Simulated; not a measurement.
# O_i (6-fold void) (+1) in a 96-atom cell of TiO2 (Pbcn)

One charge state (+1) of a self-interstitial in TiO2 (Pbcn), run in a cell of 96 host atoms with 1 O put in.

Calculated with an electronic-structure code; plane-wave PAW DFT, r2SCAN and PBEsol; relaxation and single points of a defect supercell at fixed charge in a uniform background.

This is a report of a sequence of runs, with most program output left out.

### Step 1. Starting point

The cell holds 97 atoms: 32 Ti and 65 O. Cell: a = 9.092 Å, b = 11.028 Å, c = 9.789 Å, α = 90.0°, β = 90.0°, γ = 90.0°. It derives from TiO2 (space group Pbcn). Nearest the centre at fractional (0.000, 0.309, 0.375): O97 at 0.00 Å, O57 at 1.97 Å, O12 at 1.97 Å, O55 at 1.97 Å, O6 at 1.97 Å, O65 at 2.04 Å, O8 at 2.04 Å, Ti1 at 2.30 Å. The cell carries charge +1.

Known beforehand: the electronic dielectric constant, (8.12, 6.56, 7.66), and the static one, (96.87, 32.60, 88.34), computed on the host (DFPT, PBEsol, on the r2SCAN cell), and a cell off the functional's own equilibrium shifts the ionic part.

The cell's shortest repeat is 9.1 Å.

The total moment is held at 1 μB.

### Step 2. Geometry, r2SCAN

Random displacements of about 0.05 Å break the site symmetry at the start, so that the relaxation can reach a distorted minimum if there is one. Forces are taken at one point at (¼, ¼, ¼). The cell holds 1 electron fewer than the neutral one, with a uniform background that keeps it neutral on the whole. The electron count is odd, so at least one spin is unpaired; this run locks the moment at 1 μB.

File qp1_M1.relax/input.yaml:

```yaml
crystal:
  lattice:
    - [9.09218302, 0.0, 0.0]
    - [0.0, 11.02768453, 0.0]
    - [0.0, 0.0, 9.78927108]
  atoms:
    - { symbol: Ti, position: [0.25, 0.33790859, 0.375] }
    - { symbol: Ti, position: [0.0, 0.41209141, 0.125] }
    - { symbol: Ti, position: [0.25, 0.16209141, 0.125] }
    - { symbol: Ti, position: [0.0, 0.08790859, 0.375] }
    - { symbol: O, position: [0.36443559, 0.30908112, 0.04041709] }
    - { symbol: O, position: [0.11443559, 0.44091888, 0.45958291] }
    - { symbol: O, position: [0.38556441, 0.44091888, 0.29041709] }
    - { symbol: O, position: [0.13556441, 0.30908112, 0.20958291] }
    - { symbol: O, position: [0.36443559, 0.19091888, 0.29041709] }
    - { symbol: O, position: [0.11443559, 0.05908112, 0.20958291] }
[... 1 atom line left out ...]
    - { symbol: O, position: [0.13556441, 0.19091888, 0.45958291] }
[... 1 atom line left out ...]
    - { symbol: Ti, position: [0.0, 0.41209141, 0.625] }
    - { symbol: Ti, position: [0.25, 0.16209141, 0.625] }
[... 1 atom line left out ...]
    - { symbol: O, position: [0.36443559, 0.30908112, 0.54041709] }
    - { symbol: O, position: [0.11443559, 0.44091888, 0.95958291] }
[... 1 atom line left out ...]
    - { symbol: O, position: [0.13556441, 0.30908112, 0.70958291] }
[... 1 atom line left out ...]
    - { symbol: O, position: [0.11443559, 0.05908112, 0.70958291] }
    - { symbol: O, position: [0.38556441, 0.05908112, 0.54041709] }
    - { symbol: O, position: [0.13556441, 0.19091888, 0.95958291] }
[... 3 atom lines left out ...]
    - { symbol: Ti, position: [0.0, 0.58790859, 0.375] }
[... 1 atom line left out ...]
    - { symbol: O, position: [0.11443559, 0.94091888, 0.45958291] }
[... 3 atom lines left out ...]
    - { symbol: O, position: [0.11443559, 0.55908112, 0.20958291] }
[... 1 atom line left out ...]
    - { symbol: O, position: [0.13556441, 0.69091888, 0.45958291] }
[... 9 atom lines left out ...]
    - { symbol: O, position: [0.11443559, 0.55908112, 0.70958291] }
[... 2 atom lines left out ...]
    - { symbol: Ti, position: [0.75, 0.33790859, 0.375] }
[... 1 atom line left out ...]
    - { symbol: Ti, position: [0.75, 0.16209141, 0.125] }
[... 1 atom line left out ...]
    - { symbol: O, position: [0.86443559, 0.30908112, 0.04041709] }
    - { symbol: O, position: [0.61443559, 0.44091888, 0.45958291] }
    - { symbol: O, position: [0.88556441, 0.44091888, 0.29041709] }
    - { symbol: O, position: [0.63556441, 0.30908112, 0.20958291] }
    - { symbol: O, position: [0.86443559, 0.19091888, 0.29041709] }
    - { symbol: O, position: [0.61443559, 0.05908112, 0.20958291] }
    - { symbol: O, position: [0.88556441, 0.05908112, 0.04041709] }
    - { symbol: O, position: [0.63556441, 0.19091888, 0.45958291] }
[... 2 atom lines left out ...]
    - { symbol: Ti, position: [0.75, 0.16209141, 0.625] }
[... 1 atom line left out ...]
    - { symbol: O, position: [0.86443559, 0.30908112, 0.54041709] }
[... 1 atom line left out ...]
    - { symbol: O, position: [0.88556441, 0.44091888, 0.79041709] }
    - { symbol: O, position: [0.63556441, 0.30908112, 0.70958291] }
    - { symbol: O, position: [0.86443559, 0.19091888, 0.79041709] }
[... 1 atom line left out ...]
    - { symbol: O, position: [0.88556441, 0.05908112, 0.54041709] }
[... 7 atom lines left out ...]
    - { symbol: O, position: [0.88556441, 0.94091888, 0.29041709] }
[... 1 atom line left out ...]
    - { symbol: O, position: [0.86443559, 0.69091888, 0.29041709] }
[... 1 atom line left out ...]
    - { symbol: O, position: [0.88556441, 0.55908112, 0.04041709] }
[... 11 atom lines left out ...]
    - { symbol: O, position: [0.88556441, 0.55908112, 0.54041709] }
[... 1 atom line left out ...]
    - { symbol: O, position: [0.0, 0.308589, 0.375] }
  host:
    repeats: [2, 2, 2]
    atoms:
      - { symbol: Ti, position: [0.5, 0.67581718, 0.75] }
      - { symbol: Ti, position: [0.0, 0.82418282, 0.25] }
      # ... 10 more atoms of the perfect host
total_charge: 1
basis:
  ecutwfc: 500
  xc_grid: 2
hamiltonian:
  xc: r2scan
  pseudopotentials: { kind: paw, paw: { folder: soft_1 } }
kpoints:
  mp_grid: { grid: [1, 1, 1], shift: [0.25, 0.25, 0.25] }
magnetization:
  spin_polarized: true
  initial_magnetization: 1
  spin_locking: { lock_magnetization: hard }
scf:
  occupations: { method: fixed }
  max_iter: 60
output:
  forces: true
  charged_corrections:
    epsilon: [8.12, 6.56, 7.66]
    static_epsilon: [96.87, 32.6, 88.34]
    defect_position: [0.0, 0.308589, 0.375]
relax:
  f_tol: 0.02
  max_steps: 80
  random_displacement: { amplitude: 0.05, seed: 3316 }
checkpoint:
  write: "../qp1_M1.relax.run"
  compress: false
  write_wavefunctions: true
  write_every: 100000
```

Command:

```sh
dft run input.yaml --threads 32 --pin off --max-ram 56524MiB --backend cuda --events-out ev --progress --plain --runs-dir out --max-vram 78GiB
```

Wall time 37 s (1 × NVIDIA GB200 with 32 threads of Arm Neoverse V2, shared host); peak memory 2.9 GiB; 2 min of CPU time.

Relaxation path:

```
step  energy less that of the first step (eV)  largest force component (eV/Å)
   1                                   0.0000                          2.0830
   2                                  -2.0805                          0.7493
   3                                  -2.6058                          0.9899
   4                                  -2.9392                          1.5330
   5                                  -3.2422                          1.9025
   6                                  -3.6712                          2.5383
   7                                  -4.3137                          2.7728
   8                                  -4.6842                          1.1094
   9                                  -4.8365                          1.0410
  10                                  -4.9180                          0.4102
  11                                  -5.0558                          0.3565
  12                                  -5.1585                          0.5554
  13                                  -5.1862                          0.3592
  14                                  -5.1768                          0.5906
  15                                  -5.1972                          0.0424
  16                                  -5.1870                          0.1481
  17                                  -5.2001                          0.0845
  18                                  -5.2005                          0.0508
  19                                  -5.2009                          0.0349
  20                                  -5.2010                          0.0159
  21                                  -5.2010                          0.0159
```

Relaxation steps 14, 16 were tried and not accepted.

The atoms that moved most (Å, from the sites as typed, ahead of the random displacement, the mean shift of all atoms taken out):

```
atom      dx      dy      dz  length
 O97  -0.727  -0.807  -0.429   1.168
 O57  -0.072  -0.554  -0.141   0.576
Ti51  -0.164  -0.014  -0.239   0.290
 Ti4   0.194  -0.179   0.088   0.278
Ti49  -0.078   0.191   0.053   0.213
 O79   0.092  -0.133   0.023   0.163
 O12   0.143  -0.032   0.031   0.149
 O72  -0.072   0.041  -0.099   0.129
```

The largest force component ends at 0.0159 eV/Å, within the tolerance of 0.02 eV/Å. The energy fell by 5.20 eV, counted from the randomly displaced start.

Neighbours of O97 at the end:

| atom | distance (Å) |
| --- | --- |
| O57 | 1.310 |
| Ti4 | 2.092 |
| Ti49 | 2.148 |
| O65 | 2.349 |
| O55 | 2.439 |
| O8 | 2.446 |
| O12 | 2.520 |
| O60 | 2.818 |
| O71 | 2.823 |

Among the atoms that came to bonding distance: O57–O97 1.31 Å (from 1.97).

### Step 3. Levels and charges at this geometry

Defect states can disperse in a cell of this size, so the energy is taken again at a 2×2×2 shifted mesh, on the relaxed structure. This run also reports how far each state near the gap is spread, and the spin density at the nuclei.

The sampling is now a 2×2×2 shifted mesh.

File qp1_M1.point/input.yaml:

```yaml
crystal:
  checkpoint: "../qp1_M1.relax.run"
  host: checkpoint
total_charge: 1
basis:
  ecutwfc: 500
  xc_grid: 2
hamiltonian:
  xc: r2scan
  pseudopotentials: { kind: paw, paw: { folder: soft_1 } }
kpoints:
  mp_grid: { grid: [2, 2, 2], shift: [0.5, 0.5, 0.5] }
magnetization:
  spin_polarized: true
  initial_magnetization: 1
  spin_locking: { lock_magnetization: hard }
scf:
  occupations: { method: fermi_dirac, width: 0.01 }
  max_iter: 60
output:
  forces: true
  eigenvalues: true
  charged_corrections:
    epsilon: [8.12, 6.56, 7.66]
    static_epsilon: [96.87, 32.6, 88.34]
    defect_position: [0.0, 0.308589, 0.375]
  eigenstates: { localisation: true }
  populations: true
  efg: {}
checkpoint:
  read: "../qp1_M1.relax.run"
  write: "../qp1_M1.point.run"
  compress: false
  write_wavefunctions: false
  write_every: 100000
```

Elapsed: 11 s, on 1 × NVIDIA GB200 with 32 threads; peak memory 3.6 GiB.

Under r2SCAN at a 2×2×2 shifted mesh the largest force component on this structure is 0.02 eV/Å.

States next to the filling edge at the first k-point, on the run's own zero (eigenstates.tsv). The participation number counts the atoms that a state is spread over, of 97; bands count from 0.

| spin | band | energy (eV) | occupation | participation | largest share on | share |
| --- | --- | --- | --- | --- | --- | --- |
| down | 380 | 8.446 | 1.00 | 43.5 | O47 | 0.06 |
| down | 381 | 8.467 | 1.00 | 42.1 | O96 | 0.05 |
| down | 382 | 8.480 | 1.00 | 44.3 | O53 | 0.06 |
| down | 383 | 8.507 | 1.00 | 42.5 | O65 | 0.07 |
| down | 384 | 8.575 | 1.00 | 55.5 | O70 | 0.04 |
| down | 385 | 8.674 | 1.00 | 16.6 | O97 | 0.12 |
| down | 386 | 10.043 | 0.00 | 3.9 | O97 | 0.38 |
| down | 387 | 11.817 | 0.00 | 34.3 | Ti25 | 0.07 |
| down | 388 | 11.832 | 0.00 | 36.4 | Ti52 | 0.06 |
| down | 389 | 11.847 | 0.00 | 37.1 | Ti85 | 0.05 |
| down | 390 | 11.880 | 0.00 | 37.0 | Ti63 | 0.06 |
| up | 381 | 8.448 | 1.00 | 53.0 | O95 | 0.04 |
| up | 382 | 8.465 | 1.00 | 41.9 | O81 | 0.05 |
| up | 383 | 8.475 | 1.00 | 51.8 | O59 | 0.05 |
| up | 384 | 8.531 | 1.00 | 41.1 | O79 | 0.07 |
| up | 385 | 8.577 | 1.00 | 24.3 | O12 | 0.11 |
| up | 386 | 8.649 | 1.00 | 20.0 | O65 | 0.12 |
| up | 387 | 11.816 | 0.00 | 33.2 | Ti25 | 0.07 |
| up | 388 | 11.831 | 0.00 | 35.1 | Ti52 | 0.06 |
| up | 389 | 11.847 | 0.00 | 37.3 | Ti85 | 0.05 |
| up | 390 | 11.878 | 0.00 | 36.8 | Ti63 | 0.07 |
| up | 391 | 11.892 | 0.00 | 39.0 | Ti88 | 0.05 |

Under r2SCAN at the first k-point of a 2×2×2 shifted mesh, the highest filled state is spin down, spread over 17 of 97 atoms, and the lowest empty one, 1.37 eV above it, is spin down, spread over 4 of 97 atoms.

The largest moments in the atoms' spheres: O97 0.31, O57 0.25, O65 0.06, O8 0.06, O59 0.02, Ti4 -0.01 μB.

Contact couplings A = (2/3) μ0 ge μB gN μN ρs / (2S h), for each element's most abundant magnetic isotope:

```
atom  isotope  distance from the centre (Å)  contact spin density (e/Å³)  A (MHz)
 O97      17O                          1.17                        0.592    -53.2
 O57      17O                          2.46                        0.500    -44.9
 O65      17O                          2.11                        0.158    -14.2
  O8      17O                          2.03                        0.153    -13.8
 O59      17O                          4.43                       0.0554     -5.0
 O58      17O                          4.78                       0.0262     -2.4
 Ti4     47Ti                          2.62                      -0.0414      1.5
 O12      17O                          2.09                     -0.00985      0.9
 O60      17O                          3.55                     -0.00939      0.8
 O53      17O                          3.48                     -0.00849      0.8
```

### Step 4. Levels and charges at this geometry, PBEsol

PBEsol on the same structure is run to see how far the result rests on the functional, though not on the errors that semilocal functionals share; the sampling changes too, to one point at (¼, ¼, ¼), so differences hold both changes. This run also reports how far each state near the gap is spread, and the spin density at the nuclei.

The sampling is now one point at (¼, ¼, ¼).

File qp1_M1.pbesol/input.yaml:

```yaml
crystal:
  checkpoint: "../qp1_M1.relax.run"
  host: checkpoint
total_charge: 1
basis:
  ecutwfc: 420
  xc_grid: 2
hamiltonian:
  xc: pbesol
  pseudopotentials: { kind: paw, paw: { folder: soft_1 }, xc_functional: pbe }
kpoints:
  mp_grid: { grid: [1, 1, 1], shift: [0.25, 0.25, 0.25] }
magnetization:
  spin_polarized: true
  initial_magnetization: 1
  spin_locking: { lock_magnetization: hard }
scf:
  occupations: { method: fermi_dirac, width: 0.01 }
  max_iter: 60
output:
  forces: true
  eigenvalues: true
  charged_corrections:
    epsilon: [8.12, 6.56, 7.66]
    static_epsilon: [96.87, 32.6, 88.34]
    defect_position: [0.0, 0.308589, 0.375]
  eigenstates: { localisation: true }
  populations: true
  efg: {}
checkpoint:
  write: "../qp1_M1.pbesol.run"
  compress: false
  write_wavefunctions: false
  write_every: 100000
```

The job ended after 6.7 s (1 × NVIDIA GB200 with 32 threads; peak memory 2.2 GiB; 72 s of CPU time).

Under PBEsol at one point at (¼, ¼, ¼) the largest force component on this structure is 0.28 eV/Å, so it isn't at rest in these settings.

Under PBEsol at one point at (¼, ¼, ¼), the highest filled state is spin up, spread over 9 of 97 atoms, and the lowest empty one, 0.87 eV above it, is spin down, spread over 4 of 97 atoms.

The largest moments in the atoms' spheres: O97 0.27, O57 0.22, O65 0.07, O8 0.06, O59 0.02, O58 0.01 μB.

Isotropic hyperfine couplings from the contact spin densities (Fermi contact term with core polarisation, no dipolar part), the largest:

| atom | isotope | distance from the centre (Å) | contact spin density (e/Å³) | A (MHz) |
| --- | --- | --- | --- | --- |
| O97 | 17O | 1.17 | 0.218 | -19.6 |
| O57 | 17O | 2.46 | 0.196 | -17.6 |
| O65 | 17O | 2.11 | 0.107 | -9.6 |
| O8 | 17O | 2.03 | 0.102 | -9.2 |
| O59 | 17O | 4.43 | 0.0354 | -3.2 |

From the caveats of place-levels on the r2SCAN run of this state at a 2×2×2 shifted mesh, each cut to its opening words:

- charge +1 (1 μB): its displacements don't fall off away from the defect: farther atoms stand 0.046 Å off the host's places
- charge +1 (1 μB): flagged: stability check not made

### Step 5. What came out

| Property | Result |
| --- | --- |
| charge | +1 |
| total moment | 1.00 μB, locked in the input |
| energy gained in the first finished relaxation of this state as set up | 5.20 eV, from the start as set up |
| largest displacement from the places given at the start (r2SCAN) | 1.17 Å |
| neighbours of O97 (r2SCAN) | O 1.31, Ti 2.09, Ti 2.15, O 2.35, O 2.44, O 2.45 Å |
| correction by place-levels, image charge and alignment (r2SCAN) | 0.11 eV |
| highest filled state at the first k-point (r2SCAN, 2×2×2 shifted mesh) | spin down, spread over 17 of 97 atoms |
| lowest empty state at the first k-point (r2SCAN, 2×2×2 shifted mesh) | 1.37 eV above it, spin down, spread over 4 of 97 atoms |
| largest moment in an atom's sphere (r2SCAN, 2×2×2 shifted mesh) | 0.31 μB on O97 |
| largest contact hyperfine coupling (r2SCAN, 2×2×2 shifted mesh) | -53 MHz (17O, O97) |
| highest filled state at the first k-point (PBEsol, one point at (¼, ¼, ¼)) | spin up, spread over 9 of 97 atoms |
| lowest empty state at the first k-point (PBEsol, one point at (¼, ¼, ¼)) | 0.87 eV above it, spin down, spread over 4 of 97 atoms |
| largest moment in an atom's sphere (PBEsol, one point at (¼, ¼, ¼)) | 0.27 μB on O97 |

At charge +1 the cell relaxes by 5.20 eV from its start (a figure that depends in part on that start) in its first finished relaxation; after the last one (r2SCAN) atoms stand up to 1.17 Å from the places given at the start; at the first k-point (r2SCAN, 2×2×2 shifted mesh) the highest filled state is spread over 17 of 97 atoms and the lowest empty one lies 1.37 eV above it. place-levels (r2SCAN) holds charge +1 at 1 μB, and puts (+1/0) at 0.89 eV above the valence top, with a gap of 3.05 eV. The energy fell by 5.201 eV from the randomly displaced start; against the sites as typed, O97 ends farthest off, by 1.17 Å, once the mean shift is taken out. O97 ends 1.17 Å from where it was put, so the defect's name tells the start alone. Against a neutral run at the same places, place-levels reads the difference in charge as narrow (0.85 Å where it is widest against the cell, wide from 1.70 Å); the carrier so read can be that of either run. What this leaves open (r2SCAN results): r2SCAN makes the gap too small and tends to spread out bound carriers.

[Logs are printed without paths, hosts, clocks, repeated set-up lines and the standing remarks that a program may print on its own settings, such as how far it seeks lower states.]

[Hosts, paths, dates, database ids (printed as entryN), source tags and the programs' standing remarks are cut or masked in the printed files.]

[A defect's name tells the site on which it was built; relaxed atoms can leave that site.]

[For some hosts the program warned that the k-mesh of the response run may be too coarse for force constants and the static dielectric constant; such warnings are not shown here.]
